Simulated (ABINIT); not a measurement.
# BP (F-43m): G0W0 in ABINIT against the k mesh

Wanted: the cheapest k mesh that holds the gap of BP (F-43m).

Method: PBE and many-body steps on it, plane waves, in ABINIT 10.8.3.

This is a report of a sequence of runs, with most program output left out.

## Step 1: The starting structure

Symmetry: F-43m, No. 216, cubic system. The conventional cell has a = 4.538 Å, b = 4.538 Å, c = 4.538 Å, α = 90.00°, β = 90.00°, γ = 90.00°. Nearest to B lie 4 P at 1.97 Å. Nearest to P lie 4 B at 1.97 Å. Farther neighbours are not listed.

Structure file:

```cif
data_structure
_symmetry_space_group_name_H-M 'P 1'
_symmetry_Int_Tables_number 1
_cell_length_a 3.2089
_cell_length_b 3.2089
_cell_length_c 3.2089
_cell_angle_alpha 60.000
_cell_angle_beta 60.000
_cell_angle_gamma 60.000
_cell_volume 23.36
loop_
_atom_site_label
_atom_site_type_symbol
_atom_site_fract_x
_atom_site_fract_y
_atom_site_fract_z
_atom_site_occupancy
B1 B 0.00000 0.00000 0.00000 1
P2 P 0.25000 0.25000 0.25000 1
```

The cell and positions come from the Crystallography Open Database and are kept as given unless a step says otherwise.

## Step 2: Empty states on the mesh, 6×6×6 mesh, 65 bands

This step: ABINIT 10.8.3; DFT, PBE, plane waves, norm-conserving pseudopotentials.

The sums over transitions need many empty states on a uniform mesh; this step solves for them.

The input, run.abi:

```
acell 3*1.0 Angstrom
rprim 
  0.000000000000 2.269000000000 2.269000000000
  2.269000000000 0.000000000000 2.269000000000
  2.269000000000 2.269000000000 0.000000000000
ntypat 2
znucl 5 15
natom 2
typat 1 2
xred 
  0.000000000000 0.000000000000 0.000000000000
  0.250000000000 0.250000000000 0.250000000000
pp_dirpath "pseudos"
pseudos "B.upf, P.upf"
ecut 34
ngkpt 6 6 6
nshiftk 1
shiftk 0 0 0
kptopt 1
chksymbreak 0
irdden 1
istwfk *1
nband 65
prtvol 0
optdriver 6
gwr_task "HDIAGO"
paral_kgb 0
occopt 1
indata_prefix "in"
outdata_prefix "out"
tmpdata_prefix "tmp"
```

On the command line:

```
OMP_NUM_THREADS=1 mpirun -n 4 abinit run.abi > log
```

The job ended after 22 s (4 MPI ranks of Arm Neoverse N1, shared host; peak memory 0.72 GiB).

This step gave:

```
gap                                                           : 1.347 eV
k of the valence top                                          : 0, 0, 0
k of the conduction bottom                                    : 0.5, 0.5, 0
least direct gap                                              : 3.407 eV
k points computed                                             : 16
lowest point of the top converged band, above the valence top : 75.1664 eV
```

On this mesh the gap is 1.347 eV.

The density comes from a self-consistent run that is not shown.

## Step 3: Empty states on the mesh, 2×2×2 mesh, 21 bands

run.abi: that of step 2 with these lines changed.

```diff
@@ -15,3 +15,3 @@
 ecut 34
-ngkpt 6 6 6
+ngkpt 2 2 2
 nshiftk 1
@@ -20,10 +20,10 @@
 chksymbreak 0
+iscf -2
 irdden 1
 istwfk *1
-nband 65
+nband 21
+nbdbuf 4
+tolwfr 1e-09
+nstep 60
 prtvol 0
-optdriver 6
-gwr_task "HDIAGO"
-paral_kgb 0
-occopt 1
 indata_prefix "in"
```

Wall time 3.1 s (4 MPI ranks); peak memory 0.22 GiB.

Numbers from this step:

```
gap                                                           : 1.347 eV
k of the valence top                                          : 0, 0, 0
k of the conduction bottom                                    : 0.5, 0.5, 0
least direct gap                                              : 3.407 eV
k points computed                                             : 3
lowest point of the top converged band, above the valence top : 25.90 eV
```

On this mesh the gap is 1.347 eV.

## Step 4: Empty states on the mesh, 4×4×4 mesh, 21 bands

run.abi: that of step 3 with these lines changed.

```diff
@@ -15,3 +15,3 @@
 ecut 34
-ngkpt 2 2 2
+ngkpt 4 4 4
 nshiftk 1
```

Elapsed: 3.6 s, on 4 MPI ranks; peak memory 0.23 GiB; 14 s of CPU time.

Numbers from this step:

- gap: 1.347 eV
- k of the valence top: 0, 0, 0
- k of the conduction bottom: 0.5, 0.5, 0
- least direct gap: 3.407 eV
- k points computed: 8
- lowest point of the top converged band, above the valence top: 25.79 eV

On this mesh the gap is 1.347 eV.

## Step 5: Empty states on the mesh, 8×8×8 mesh, 21 bands

run.abi: that of step 4 with these lines changed.

```diff
@@ -15,3 +15,3 @@
 ecut 34
-ngkpt 4 4 4
+ngkpt 8 8 8
 nshiftk 1
```

The job ended after 6.9 s (4 MPI ranks; peak memory 0.24 GiB; 27 s of CPU time).

Numbers from this step:

```yaml
gap: 1.280 eV
k_of_the_valence_top: 0, 0, 0
k_of_the_conduction_bottom: 0.375, 0.375, 0
least_direct_gap: 3.407 eV
k_points_computed: 29
lowest_point_of_the_top_converged_band_above_the_valence_top: 24.57 eV
```

On this mesh the gap is 1.280 eV.

## Step 6: Screening, 2×2×2 mesh, 17 bands, screening to 106.1 eV

The RPA dielectric matrix is built and inverted for each q.

This step: RPA screening on PBE, plane waves, norm-conserving pseudopotentials.

run.abi: that of step 5 with these lines changed.

```diff
@@ -15,3 +15,3 @@
 ecut 34
-ngkpt 8 8 8
+ngkpt 2 2 2
 nshiftk 1
@@ -20,10 +20,11 @@
 chksymbreak 0
-iscf -2
-irdden 1
 istwfk *1
-nband 21
-nbdbuf 4
-tolwfr 1e-09
-nstep 60
-prtvol 0
+occopt 1
+irdwfk 1
+optdriver 3
+nband 17
+ecuteps 3.9
+inclvkb 2
+awtr 1
+symchi 1
 indata_prefix "in"
```

It took 2.8 s on 4 MPI ranks; peak memory 0.07 GiB.

Numbers from this step:

```yaml
eps_infinity_with_local_fields_on_this_mesh_along_the_program_s_q_direction: 26.67
the_same_without_local_fields: 30.24
plasma_frequency: 21.73 eV
plane_waves_in_the_screening_matrix: 59
```

Local fields lower ε∞ by 12 %. On a Γ-centred mesh this coarse the value itself is usually too large, while a short band sum pulls it down.

## Step 7: 2×2×2

This step: G0W0 on PBE, plane waves, norm-conserving pseudopotentials.

run.abi: that of step 6 with these lines changed.

```diff
@@ -23,8 +23,17 @@
 irdwfk 1
-optdriver 3
+optdriver 4
 nband 17
+gwcalctyp 0
+ecutsigx 34
+symsigma 1
+nkptgw 2
+kptgw 
+  0.0000000000 0.0000000000 0.0000000000
+  0.5000000000 0.5000000000 0.0000000000
+bdgw 
+  2 7
+  3 6
 ecuteps 3.9
-inclvkb 2
-awtr 1
-symchi 1
+irdscr 1
+ppmodel 1
 indata_prefix "in"
```

Run time: 2.9 s. Hardware: 4 MPI ranks; peak memory 0.08 GiB.

This step gave:

| Item | Value |
| --- | --- |
| G0W0 gap on the points computed | 1.767 eV |
| starting gap on the mesh | 1.347 eV |
| k of the valence top | 0, 0, 0 |
| k of the conduction bottom | 0.5, 0.5, 0 |
| Z at the valence top | 0.811 |
| Z at the conduction bottom | 0.825 |
| least direct G0W0 gap on the computed points | 4.219 eV |

## Step 8: Screening, 4×4×4 mesh, 17 bands, screening to 106.1 eV

This step: RPA screening on PBE, plane waves, norm-conserving pseudopotentials.

run.abi: that of step 7 with these lines changed.

```diff
@@ -15,3 +15,3 @@
 ecut 34
-ngkpt 2 2 2
+ngkpt 4 4 4
 nshiftk 1
@@ -23,17 +23,8 @@
 irdwfk 1
-optdriver 4
+optdriver 3
 nband 17
-gwcalctyp 0
-ecutsigx 34
-symsigma 1
-nkptgw 2
-kptgw 
-  0.0000000000 0.0000000000 0.0000000000
-  0.5000000000 0.5000000000 0.0000000000
-bdgw 
-  2 7
-  3 6
 ecuteps 3.9
-irdscr 1
-ppmodel 1
+inclvkb 2
+awtr 1
+symchi 1
 indata_prefix "in"
```

The job ended after 4 s (4 MPI ranks; peak memory 0.31 GiB).

Numbers from this step:

```yaml
eps_infinity_with_local_fields_on_this_mesh_along_the_program_s_q_direction: 12.71
the_same_without_local_fields: 13.90
plasma_frequency: 21.73 eV
plane_waves_in_the_screening_matrix: 59
```

## Step 9: 4×4×4

The self-energy is evaluated for the states that the input lists, and the levels follow from it, in one-shot runs by the linearised quasiparticle equation.

This step: G0W0 on PBE, plane waves, norm-conserving pseudopotentials.

run.abi: that of step 8 with these lines changed.

```diff
@@ -23,8 +23,17 @@
 irdwfk 1
-optdriver 3
+optdriver 4
 nband 17
+gwcalctyp 0
+ecutsigx 34
+symsigma 1
+nkptgw 2
+kptgw 
+  0.0000000000 0.0000000000 0.0000000000
+  0.5000000000 0.5000000000 0.0000000000
+bdgw 
+  2 7
+  3 6
 ecuteps 3.9
-inclvkb 2
-awtr 1
-symchi 1
+irdscr 1
+ppmodel 1
 indata_prefix "in"
```

Wall time 3.2 s (4 MPI ranks); peak memory 0.33 GiB; 12 s of CPU time.

Numbers from this step:

* G0W0 gap on the points computed: 1.903 eV
* starting gap on the mesh: 1.347 eV
* k of the valence top: 0, 0, 0
* k of the conduction bottom: 0.5, 0.5, 0
* Z at the valence top: 0.8
* Z at the conduction bottom: 0.813
* least direct G0W0 gap on the computed points: 4.25 eV

The gap on the mesh goes from 1.35 eV to 1.90 eV, a correction of +0.56 eV.

## Step 10: Screening, 6×6×6 mesh, 17 bands, screening to 106.1 eV

This step: RPA screening on PBE, plane waves, norm-conserving pseudopotentials.

run.abi: that of step 9 with these lines changed.

```diff
@@ -15,3 +15,3 @@
 ecut 34
-ngkpt 4 4 4
+ngkpt 6 6 6
 nshiftk 1
@@ -23,17 +23,8 @@
 irdwfk 1
-optdriver 4
+optdriver 3
 nband 17
-gwcalctyp 0
-ecutsigx 34
-symsigma 1
-nkptgw 2
-kptgw 
-  0.0000000000 0.0000000000 0.0000000000
-  0.5000000000 0.5000000000 0.0000000000
-bdgw 
-  2 7
-  3 6
 ecuteps 3.9
-irdscr 1
-ppmodel 1
+inclvkb 2
+awtr 1
+symchi 1
 indata_prefix "in"
```

It took 13 s on 4 MPI ranks; peak memory 0.41 GiB; 50 s of CPU time.

Numbers from this step:

| Quantity | Value |
| --- | --- |
| ε∞ with local fields, on this mesh, along the program's q direction | 9.703 |
| the same without local fields | 10.64 |
| plasma frequency | 21.73 eV |
| plane waves in the screening matrix | 59 |

## Step 11: 6×6×6

This step: G0W0 on PBE, plane waves, norm-conserving pseudopotentials.

run.abi: that of step 10 with these lines changed.

```diff
@@ -23,8 +23,17 @@
 irdwfk 1
-optdriver 3
+optdriver 4
 nband 17
+gwcalctyp 0
+ecutsigx 34
+symsigma 1
+nkptgw 2
+kptgw 
+  0.0000000000 0.0000000000 0.0000000000
+  0.5000000000 0.5000000000 0.0000000000
+bdgw 
+  2 7
+  3 6
 ecuteps 3.9
-inclvkb 2
-awtr 1
-symchi 1
+irdscr 1
+ppmodel 1
 indata_prefix "in"
```

Elapsed: 3.7 s, on 4 MPI ranks; peak memory 0.43 GiB; 15 s of CPU time.

This step gave:

| Property | Result |
| --- | --- |
| G0W0 gap on the points computed | 1.927 eV |
| starting gap on the mesh | 1.347 eV |
| k of the valence top | 0, 0, 0 |
| k of the conduction bottom | 0.5, 0.5, 0 |
| least direct G0W0 gap on the computed points | 4.265 eV |

Against the run before, the gap moves by +0.024 eV.

## Step 12: Screening, 8×8×8 mesh, 17 bands, screening to 106.1 eV

This step: RPA screening on PBE, plane waves, norm-conserving pseudopotentials.

run.abi: that of step 11 with these lines changed.

```diff
@@ -15,3 +15,3 @@
 ecut 34
-ngkpt 6 6 6
+ngkpt 8 8 8
 nshiftk 1
@@ -23,17 +23,8 @@
 irdwfk 1
-optdriver 4
+optdriver 3
 nband 17
-gwcalctyp 0
-ecutsigx 34
-symsigma 1
-nkptgw 2
-kptgw 
-  0.0000000000 0.0000000000 0.0000000000
-  0.5000000000 0.5000000000 0.0000000000
-bdgw 
-  2 7
-  3 6
 ecuteps 3.9
-irdscr 1
-ppmodel 1
+inclvkb 2
+awtr 1
+symchi 1
 indata_prefix "in"
```

Elapsed: 52 s, on 4 MPI ranks; peak memory 0.57 GiB.

This step gave:

| Item | Value |
| --- | --- |
| ε∞ with local fields, on this mesh, along the program's q direction | 8.884 |
| the same without local fields | 9.768 |
| plasma frequency | 21.73 eV |
| plane waves in the screening matrix | 59 |

## Step 13: 8×8×8

This step: G0W0 on PBE, plane waves, norm-conserving pseudopotentials.

run.abi: that of step 12 with these lines changed.

```diff
@@ -23,8 +23,17 @@
 irdwfk 1
-optdriver 3
+optdriver 4
 nband 17
+gwcalctyp 0
+ecutsigx 34
+symsigma 1
+nkptgw 2
+kptgw 
+  0.0000000000 0.0000000000 0.0000000000
+  0.3750000000 0.3750000000 0.0000000000
+bdgw 
+  2 7
+  3 6
 ecuteps 3.9
-inclvkb 2
-awtr 1
-symchi 1
+irdscr 1
+ppmodel 1
 indata_prefix "in"
```

Elapsed: 5.4 s, on 4 MPI ranks; peak memory 0.48 GiB.

Numbers from this step:

```yaml
g0w0_gap_on_the_points_computed: 1.908 eV
starting_gap_on_the_mesh: 1.280 eV
k_of_the_valence_top: 0, 0, 0
k_of_the_conduction_bottom: 0.375, 0.375, 0
least_direct_g0w0_gap_on_the_computed_points: 4.268 eV
```

Against the run before, the gap moves by −0.019 eV.

## Step 14: Side by side

Times are wall times on 4 MPI ranks of Arm Neoverse N1, shared host, good to a factor of about two. A run's time includes the screening step that it read.

```csv
run,mesh,bands,screening cutoff (eV),DFT gap (eV),gap on the mesh (eV),direct (eV),ε∞ used,time
2×2×2,2×2×2,17,106.1,1.347,1.767,4.219,26.67,5.7 s
4×4×4,4×4×4,17,106.1,1.347,1.903,4.250,12.71,7.3 s
6×6×6,6×6×6,17,106.1,1.347,1.927,4.265,9.70,16 s
8×8×8,8×8×8,17,106.1,1.280,1.908,4.268,8.88,57 s
```

## Step 15: Results

* 2×2×2: 1.767 eV
* 4×4×4: 1.903 eV
* 6×6×6: 1.927 eV
* 8×8×8: 1.908 eV
* known limits: not at the basis limit; coarse k mesh

What this shows: The setting moved: k mesh. From 2×2×2 to 8×8×8 the gap moves by +0.14 eV, for 10.0 times the time. The last step still moves it by −0.019 eV. Bands and screening cutoff are coupled, so a series along one setting does not show full convergence. Bands and cutoff are finite, so the gap is not at the basis limit. The miss can reach some tenths of an eV and take either sign; the mesh is an error of its own. In the G0W0 runs levels were corrected at 2 k points alone, so a gap called «on the mesh» is the least over those, and an edge elsewhere would be missed. The 2×2×2 mesh is coarse for this cell, which bears on the long-range parts of exchange and screening.

[Paths, hosts, dates, memory and timing lines, banners, echoed tables and standing remarks are left out of the program output.]

[Logs are printed without paths, hosts, clocks, repeated set-up lines and the standing remarks that a program may print on its own settings, such as how far it seeks lower states.]

[Runs of the session that timed out or met a known fault of the program may be left out.]

[Hosts, paths, dates, database ids (printed as entryN), source tags and the programs' standing remarks are cut or masked in the printed files.]

[G0W0 gaps are taken among the corrected bands and points alone; a level outside them can change the order at an edge.]

[Where the unnamed code stands beside ABINIT at settings called matched, ABINIT's density can come from a denser mesh and the files from another edition; pairs whose starting gaps differed by over 0.03 eV were left out, so agreement reads better than it is.]
